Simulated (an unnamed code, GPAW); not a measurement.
# Accuracy in the optics of BaPb2N2 (model structure)

How far do the settings move the optical read-outs of BaPb2N2 (model structure)? The structure is a model built here, which may or may not match a known phase. The cell is first relaxed with the unnamed code.

Calculated with GPAW 26.7.0; DFT, revPBE, plane-wave PAW (GPAW data sets), scalar-relativistic, RPA, optical limit.

### Step 1. The starting structure

The cell holds 5 atoms: 2 Pb, 1 Ba and 2 N. Its edges and angles: a = 3.685 Å, b = 3.685 Å, c = 35.747 Å, α = 90.0°, β = 90.0°, γ = 120.0°. All Sr replaced by Ba in a single layer of SrPb2N2. Vacuum lies along c. The height across the vacuum is the one that the program set for its solve, not the one typed.

### Step 2. Relaxation

The structure was built or cut out here, so it is relaxed before any spectrum is computed.

This step: DFT, revPBE, plane-wave PAW, default files, scalar-relativistic, relaxation (unnamed code).

input.yaml

```yaml
crystal:
  lattice:
    - [3.6849457602, 5.8e-09, 0.0]
    - [-1.8424728851, 3.191256637, 0.0]
    - [0.0, 0.0, 21.80736046]
  atoms:
    - { symbol: Pb, position: [0.0, 0.0, 0.36303825] }
    - { symbol: Pb, position: [0.3333333333, 0.6666666667, 0.63696175] }
    - { symbol: Ba, position: [0.6666666667, 0.3333333333, 0.5] }
    - { symbol: "N", position: [0.0, 0.0, 0.57709812] }
    - { symbol: "N", position: [0.3333333333, 0.6666666667, 0.42290188] }
  periodic: [true, true, false]
kpoints:
  mp_grid: { grid: [7, 7, 1] }
scf:
  occupations: { method: fermi_dirac, width: 0.05 }
hamiltonian:
  xc: revpbe
output:
  forces: true
  stress: true
relax:
  f_tol: 0.02
  max_steps: 50
  cell: {}
```

Launch:

```console
> dft run input.yaml --threads 1 --pin off --max-ram 4096MiB --backend cpu --events-out ev --progress --plain --runs-dir out
```

Numbers of over 12 decimals in the logs are rounded to 6 here.

The log of the run:

```text
[...]
cell:  # Å, volume = 429.5507 Å³
    - [3.724959, 5.849587420304871e-9, 0]
    - [-1.862480, 3.225909, 0]
    - [0, 0, 35.747097]
  atoms:
    - { symbol: Pb, position: [-3.515706244635558e-17, -1.2582527614174047e-17, 0.219385] }
    - { symbol: Pb, position: [0.333333, 0.666667, 0.390660] }
    - { symbol: Ba, position: [0.666667, 0.333333, 0.305023] }
    - { symbol: N, position: [-3.515706244635558e-17, -1.2582527614174045e-17, 0.355365] }
    - { symbol: N, position: [0.333333, 0.666667, 0.254681] }
[key lines of the parts left out:]
SCF converged after 8 iterations
Free energy (F): -30561.135527 eV
Fermi energy:    -3.620945 eV
P = ½ c Tr σ = 0.0437 N/m
```

Elapsed: 50 s, on 1 thread of Arm Neoverse V1, shared host; peak memory 0.57 GiB.

With the open boundary the program solves in a cell lengthened to 35.7 Å along the normal; volumes below are of that cell.

The steps of the relaxation:

| step | energy less that of the first step (eV) | largest force component (eV/Å) | volume (Å³) |
| --- | --- | --- | --- |
| 1 | 0.0000 | 0.6988 | 420.37 |
| 2 | -0.0637 | 0.5368 | 429.86 |
| 3 | -0.0902 | 0.2290 | 426.43 |
| 4 | -0.0938 | 0.0847 | 432.07 |
| 5 | -0.0984 | 0.0053 | 429.55 |
| 6* | -0.1010 | 0.0057 | 429.55 |

Relaxation steps marked * repeat the geometry before them on a plane-wave basis chosen anew for their cell, so energy and pressure can jump there.

Forces are held to the 12 operations that the run works with; a distortion that breaks them can't arise in this run.

| cell as run | before | after | change |
| --- | --- | --- | --- |
| a (Å) | 3.685 | 3.725 | +1.1 % |
| b (Å) | 3.685 | 3.725 | +1.1 % |

The atoms that moved most (Å, along periodic axes as changes of fractional coordinates times the final cell, across vacuum about the mean position):

```csv
atom,dx,dy,dz,length
N5,0.000,0.000,-0.118,0.118
N4,0.000,0.000,0.118,0.118
Pb2,0.000,0.000,0.075,0.075
Pb1,0.000,0.000,-0.075,0.075
```

The relaxed structure:

```cif
data_structure
_symmetry_space_group_name_H-M 'P 1'
_symmetry_Int_Tables_number 1
_cell_length_a 3.7250
_cell_length_b 3.7250
_cell_length_c 35.7471
_cell_angle_alpha 90.000
_cell_angle_beta 90.000
_cell_angle_gamma 120.000
_cell_volume 429.55
loop_
_atom_site_label
_atom_site_type_symbol
_atom_site_fract_x
_atom_site_fract_y
_atom_site_fract_z
_atom_site_occupancy
Pb1 Pb 0.00000 0.00000 0.21939 1
Pb2 Pb 0.33333 0.66667 0.39066 1
Ba3 Ba 0.66667 0.33333 0.30502 1
N4 N 0.00000 0.00000 0.35537 1
N5 N 0.33333 0.66667 0.25468 1
```

The relaxation ends with a largest force component of 0.0057 eV/Å.

### Step 3. Ground state

The self-consistent density comes first; it also tells whether there is a gap, which decides the occupations and the need for a Drude term.

This step: DFT, revPBE, plane-wave PAW (GPAW data sets), scalar-relativistic, ground state (GPAW 26.7.0).

The cell differs from the one that the last finished run ended in (c 35.747 → 21.807 Å).

gs.py

```python
from ase import Atoms
from ase.dft.bandgap import bandgap
from gpaw import GPAW, PW, FermiDirac

atoms = Atoms(['Pb', 'Pb', 'Ba', 'N', 'N'],
              cell=[[3.724959079282, 0.000000005816, 0.000000000000],
                    [-1.862479544677, 3.225909187808, 0.000000000000],
                    [0.000000000000, 0.000000000000, 21.807360460000]],
              scaled_positions=[[1.000000000000, 1.000000000000, 0.359621022400],
                                [0.333333333333, 0.666666666667, 0.640378977600],
                                [0.666666666667, 0.333333333333, 0.500000000000],
                                [1.000000000000, 1.000000000000, 0.582522054400],
                                [0.333333333333, 0.666666666667, 0.417477945600]],
              pbc=[True, True, False])
atoms.calc = GPAW(mode=PW(450), xc='revPBE', kpts={'size': (7, 7, 1), 'gamma': True},
                  occupations=FermiDirac(0.05), maxiter=150, txt='gs.txt')
print('energy (eV)', atoms.get_potential_energy())
print('Fermi level (eV)', atoms.calc.get_fermi_level())
print('valence electrons', atoms.calc.get_number_of_electrons())
print('gap (eV)', bandgap(atoms.calc, output=None)[0])
print('direct gap (eV)', bandgap(atoms.calc, direct=True, output=None)[0])
atoms.calc.write('gs.gpw')
```

Launch:

```console
> OMP_NUM_THREADS=1 python gs.py
```

The log of the run:

```text
__  _  _
 | _ |_)|_||  |
 |__||  | ||/\| - 26.7.0

Versions:
  Python: 3.12.14
  ASE:    3.29.0
  Numpy:  2.5.5
  Scipy:  1.18.1
  Libxc:  7.0.0

Input parameters:
  mode=PW(ecut=450.000000),
  kpts=MonkhorstPack(size=(7, 7, 1), gamma=True),
  maxiter=150,
  occupations=Occupations(name='fermi-dirac', width=0.05, fixmagmom=False),
  xc=XC(name='revPBE')

Diagonalizing LCAO Hamiltonian
Converting LCAO to pw mode

[...]
|         17 |        -6.161 |     2.000 |
[...]
|         29 |         5.493 |     0.000 |
|         30 |         5.493 |     0.000 |

Gap: 1.077 eV
Transition (v -> c):
  (s=0, k=0, n=23, [0.00, 0.00, 0.00]) -> (s=0, k=0, n=24, [0.00, 0.00, 0.00])
No difference between direct/indirect transitions
vacuum-level: 4.897  # V

--- standard output ---
energy (eV) -22.664437
Fermi level (eV) 1.207750
valence electrons 48.0
gap (eV) 1.076662
direct gap (eV) 1.076662
[key lines of the parts left out:]
Converged in 13 steps
Free energy:     -22.664437
dipole moment: (38.278128, -22.099880, 0.000073)  # |e|*Ang
```

Numbers from this step:

```
energy                 : -22.66 eV
Fermi energy           : 1.208 eV
gap on the k-mesh      : 1.077 eV
direct gap on the mesh : 1.077 eV
electrons              : 48
```

There is a gap, 1.08 eV on this mesh (points off the mesh can give less), so no carriers' term is needed.

### Step 4. Bands for the response

The response needs many more empty bands than the density does.

This step: DFT, revPBE, plane-wave PAW (GPAW data sets), scalar-relativistic, bands at fixed density (GPAW 26.7.0).

nscf.py

```python
from ase.dft.bandgap import bandgap
from gpaw import GPAW, FermiDirac

calc = GPAW('gs.gpw').fixed_density(kpts={'size': (14, 14, 1), 'gamma': True}, nbands=79, convergence={'bands': 73},
                                    occupations=FermiDirac(0.001), txt='nscf.txt')
print('gap (eV)', bandgap(calc, output=None)[0])
print('direct gap (eV)', bandgap(calc, direct=True, output=None)[0])
print('top band over the Fermi level (eV)', min(calc.get_eigenvalues(kpt=k)[72] for k in range(len(calc.get_ibz_k_points()))) - calc.get_fermi_level())
calc.write('full.gpw', mode='all')
```

Launch:

```console
> OMP_NUM_THREADS=1 python nscf.py
```

The log of the run:

```text
Diagonalizing LCAO Hamiltonian
Converting LCAO to pw mode
convergence criteria:
- Maximum integral of absolute [eigenst]ate change: 4e-08 eV^2 / valence electron
maximum number of iterations: 150

SCF iterations
|iter     |      energy | eigst |  dens |
|iter:   1||             | +3.38 |       |
|iter:   2||             | +2.17 |       |
|iter:   3||             | +1.46 |       |
[...]
|iter:  24||             | -6.80 |       |
|iter:  25||             | -7.11 |       |
|iter:  26||             | -7.41c|       |
SCF steps: 26
  __  _  _
 | _ |_)|_||  |
 |__||  | ||/\| - 26.7.0

Versions:
  Python: 3.12.14
  ASE:    3.29.0
  Numpy:  2.5.5
  Scipy:  1.18.1
  Libxc:  7.0.0

Input parameters:
  mode=PW(ecut=450.000000),
  convergence={'bands': 73},
  gpts=array([ 20,  20, 108]),
  kpts=MonkhorstPack(size=(14, 14, 1), gamma=True),
  maxiter=150,
  nbands=79,
  occupations=Occupations(name='fermi-dirac', width=0.001, fixmagmom=False),
  parallel={},
  xc=XC(name='revPBE')

--- standard output ---
gap (eV) 1.076230
direct gap (eV) 1.076662
top band over the Fermi level (eV) 17.538961
```

Numbers from this step:

```
gap on the k-mesh : 1.076 eV
```

### Step 5. Dielectric function, RPA

Transitions between filled and empty bands, summed over the zone, give the optical response, so mesh, band count and broadening shape it.

The induced potential is part of this response.

This step: DFT, revPBE, plane-wave PAW (GPAW data sets), scalar-relativistic, RPA, optical limit (GPAW 26.7.0).

df.py

```python
from gpaw.response.df import DielectricFunction

df = DielectricFunction('full.gpw', frequencies={'type': 'nonlinear', 'domega0': 0.03, 'omega2': 8},
                        ecut=50,
                        eta=0.2,
                        nbands=73,
                        truncation='2D',
                        txt='df.txt')
for direction in ['x', 'z']:
    df.get_polarizability(xc='RPA', direction=direction, filename=f'df_{direction}.csv')
```

Launch:

```console
> OMP_NUM_THREADS=1 python df.py
```

The log of the run:

```text
Using integrator: PointIntegrator
NonLinearFrequencyDescriptor(from 0.000 to 45.857 eV, 454 points)
Nonperiodic BCs:  [False False  True]
Using integrator: PointIntegrator
NonLinearFrequencyDescriptor(from 0.000 to 45.857 eV, 454 points)
Nonperiodic BCs:  [False False  True]

Calculating chi0 body with:
    Ground state adapter containing:
    Number of spins: 1
    Number of kpoints: 196
    Number of irreducible kpoints: 24
    Number of completely occupied states: 24
    Number of partially occupied states: 24

    Linear response parametrization:
    q_c: [0.0, 0.0, 0.0]
[...]
Calculating chi0 optical extensions with:
    Ground state adapter containing:
    Number of spins: 1
    Number of kpoints: 196
    Number of irreducible kpoints: 24
    Number of completely occupied states: 24
    Number of partially occupied states: 24

    Linear response parametrization:
    Number of frequency points: 454
    Planewave cutoff: 50.0
    Number of bands: 73
    Number of planewaves: 205
    Broadening (eta): 0.2
Integrating chi0 head and wings.

Symmetries of q_c:
    Direct symmetries (Uq -> q): 6
    Indirect symmetries (TUq -> q): 6
In total 12 allowed symmetries.

24 groups of equivalent kpoints. 87.755102% reduction.

Integral kind: spectral function wings
```

This step gave:

- static polarisability along x: 7.221 Å

The absorbance of the free sheet, E ∥ x has structure finer than the step of the table below, so its rows give means over 0.5 eV, whole bins alone (the curve runs from 0 to 17.5 eV). Peaks (eV: height): 3.18: 19.0, 5.97: 17.7, 15.44: 7.04.

Sum at mesh points, not converged in k; values under the direct gap are tails of Lorentzian lines. Absorbance of the free sheet, E ∥ x against photon energy; means over each step:

| photon energy (eV) | absorbance of the free sheet, E ∥ x (%) |
| --- | --- |
| 0.5 | 0.0540 |
| 1.0 | 0.287 |
| 1.5 | 1.50 |
| 2.0 | 4.14 |
| 2.5 | 9.66 |
| 3.0 | 17.3 |
| 3.5 | 17.7 |
| 4.0 | 18.1 |
| 4.5 | 17.3 |
| 5.0 | 14.7 |
| 5.5 | 14.8 |
| 6.0 | 16.8 |
| 6.5 | 12.5 |
| 7.0 | 9.56 |
| 7.5 | 8.39 |
| 8.0 | 7.06 |
| 8.5 | 7.25 |
| 9.0 | 7.35 |
| 9.5 | 7.10 |
| 10.0 | 6.24 |
| 10.5 | 5.53 |
| 11.0 | 5.10 |
| 11.5 | 4.64 |
| 12.0 | 4.51 |
| 12.5 | 4.79 |
| 13.0 | 5.74 |
| 13.5 | 5.96 |
| 14.0 | 5.59 |
| 14.5 | 6.30 |
| 15.0 | 6.84 |
| 15.5 | 6.82 |
| 16.0 | 6.44 |
| 16.5 | 5.89 |
| 17.0 | 5.85 |

### Step 6. Fewer bands

Against step 5, at the same geometry, the band count changes.

How many empty bands does the window need?

Edit df.py of step 5 so:

```diff
@@ -5,6 +5,6 @@
                         eta=0.2,
-                        nbands=73,
+                        nbands=40,
                         truncation='2D',
                         txt='df.txt')
-for direction in ['x', 'z']:
+for direction in ['x']:
     df.get_polarizability(xc='RPA', direction=direction, filename=f'df_{direction}.csv')
```

Launch:

```console
> OMP_NUM_THREADS=1 python df.py
```

The log of the run:

```text
Using integrator: PointIntegrator
NonLinearFrequencyDescriptor(from 0.000 to 36.000 eV, 420 points)
Nonperiodic BCs:  [False False  True]
Using integrator: PointIntegrator
NonLinearFrequencyDescriptor(from 0.000 to 36.000 eV, 420 points)
Nonperiodic BCs:  [False False  True]

Calculating chi0 body with:
    Ground state adapter containing:
    Number of spins: 1
    Number of kpoints: 196
    Number of irreducible kpoints: 24
    Number of completely occupied states: 24
    Number of partially occupied states: 24

    Linear response parametrization:
    q_c: [0.0, 0.0, 0.0]
[...]
Calculating chi0 optical extensions with:
    Ground state adapter containing:
    Number of spins: 1
    Number of kpoints: 196
    Number of irreducible kpoints: 24
    Number of completely occupied states: 24
    Number of partially occupied states: 24

    Linear response parametrization:
    Number of frequency points: 420
    Planewave cutoff: 50.0
    Number of bands: 40
    Number of planewaves: 205
    Broadening (eta): 0.2
Integrating chi0 head and wings.

Symmetries of q_c:
    Direct symmetries (Uq -> q): 6
    Indirect symmetries (TUq -> q): 6
In total 12 allowed symmetries.

24 groups of equivalent kpoints. 87.755102% reduction.

Integral kind: spectral function wings
```

This step gave:

* static polarisability along x: 7.101 Å

The runs together. Absorbance of the free sheet against photon energy; read off at these points:

```
photon energy (eV)  base run (%)  fewer bands (%)
              0.00             0                0
              0.50        0.0480           0.0479
              1.00         0.261            0.260
              1.50          1.39             1.39
              2.00          4.44             4.43
              2.50          9.72             9.68
              3.00          17.8             17.7
              3.18          19.0             19.0
              3.50          17.7             17.7
              4.00          18.6             18.6
              4.50          17.5             17.6
              5.00          14.5             14.6
              5.50          14.6                -
              6.00          17.6                -
              6.50          12.3                -
              7.00          9.58                -
              7.50          8.54                -
              8.00          7.01                -
              8.50          7.38                -
              9.00          7.34                -
              9.50          7.13                -
             10.00          6.18                -
             10.50          5.53                -
             11.00          5.13                -
             11.50          4.63                -
             12.00          4.54                -
             12.50          4.76                -
             13.00          5.81                -
             13.50          6.08                -
             14.00          5.47                -
             14.50          6.25                -
             15.00          6.80                -
             15.44          7.04                -
             15.50          6.91                -
             16.00          6.53                -
             16.50          5.87                -
             17.00          5.88                -
```

The static polarisability goes from 7.22 to 7.10 Å.

### Step 7. Local-field cutoff, 130 eV

The size of the dielectric matrix is changed.

df.py

```python
from gpaw.response.df import DielectricFunction

df = DielectricFunction('full.gpw', frequencies={'type': 'nonlinear', 'domega0': 0.03, 'omega2': 8},
                        ecut=130,
                        eta=0.2,
                        nbands=73,
                        truncation='2D',
                        txt='df.txt')
for direction in ['z']:
    df.get_polarizability(xc='RPA', direction=direction, filename=f'df_{direction}.csv')
```

Launch:

```console
> OMP_NUM_THREADS=1 python df.py
```

The log of the run:

```text
Using integrator: PointIntegrator
NonLinearFrequencyDescriptor(from 0.000 to 45.857 eV, 454 points)
Nonperiodic BCs:  [False False  True]
Using integrator: PointIntegrator
NonLinearFrequencyDescriptor(from 0.000 to 45.857 eV, 454 points)
Nonperiodic BCs:  [False False  True]

Calculating chi0 body with:
    Ground state adapter containing:
    Number of spins: 1
    Number of kpoints: 196
    Number of irreducible kpoints: 24
    Number of completely occupied states: 24
    Number of partially occupied states: 24

    Linear response parametrization:
    q_c: [0.0, 0.0, 0.0]
    Number of frequency points: 454
    Planewave cutoff: 130.0
    Number of bands: 73
    Number of planewaves: 887
    Broadening (eta): 0.2

Integrating chi0 body.

Symmetries of q_c:
    Direct symmetries (Uq -> q): 6
    Indirect symmetries (TUq -> q): 6
In total 12 allowed symmetries.

24 groups of equivalent kpoints. 87.755102% reduction.

Integral kind: spectral function
```

The run ended with an error.

(Continued in part 2 of 2.)

[Machine, clock and banner lines and Python warnings are left out of the logs.]

[Logs are printed without paths, hosts, clocks, repeated set-up lines and the standing remarks that a program may print on its own settings, such as how far it seeks lower states.]

[Hosts, paths, dates, database ids (printed as entryN), source tags and the programs' standing remarks are cut or masked in the printed files.]
